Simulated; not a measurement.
Entries from a set of simulations; values are calculated unless marked as measured.

### How settings change the result for amorphous carbon (160 atoms)

The cell holds 160 atoms: 160 C. Cell: a = 9.922 Å, b = 9.922 Å, c = 9.922 Å, α = 90.0°, β = 90.0°, γ = 90.0°. 160 atoms (160 C) placed at random at 3.27 g/cm^3, melted at 6000 K for 10 ps at fixed volume with the LCBOP (Los and Fasolino, Phys. Rev. B 68, 024107 (2003)). Quenched from 6000 K to 300 K at 500 K/ps and fixed volume, held 5 ps.

| Quantity | Value |
| --- | --- |
| method | Kohn-Sham DFT, PBE, PAW (set soft_2), plane waves (and 3 further levels or steps) |
| program | unnamed code |
| settings of one run | cutoff 420 eV, 2×2×2 k-mesh, Gaussian occupations, smearing width 0.05 eV |
| cost | 5 runs, 16 min in all on 4 threads of Arm Neoverse V2, shared host (the runs of this entry) |
| notes | The program’s warnings: slots ram shed. 21 levels are partly filled, by over 2 % (on the run’s k-points): no clear gap opens at this level. Levels of broken or missing bonds inside a gap of the host would look the same. The pressure of 61 GPa is that of one thermal frame, in which the classical model’s bond lengths enter as well as the volume, without the kinetic term. |
| free energy per atom | -249.8069 eV/atom |
| pressure | 61.17 GPa |
| r.m.s. force component | 1.421 eV/Å |
| wall time of the 5 DFT runs | 16 min |

No finished run tests a higher cutoff or a denser k-mesh on its own, so convergence there is open, and in a cell without a clear gap sampling can be the largest error. Of the numerical variants, cutoff 300 eV (4.5 %) lies over 1 %. Dispersion D4 (6.9 %) is in doubt, since the dispersion model switches parameters near this geometry. Among the changes of functional, dispersion, potentials or spin set against this reference that can be judged, functional PBEsol moves the forces most, by 35 meV/Å r.m.s. (2.4 %). Left aside here: dispersion D4 (98 meV/Å).

[Hosts, paths, dates, database ids (printed as entryN), source tags and the programs' standing remarks are cut or masked in the printed files.]
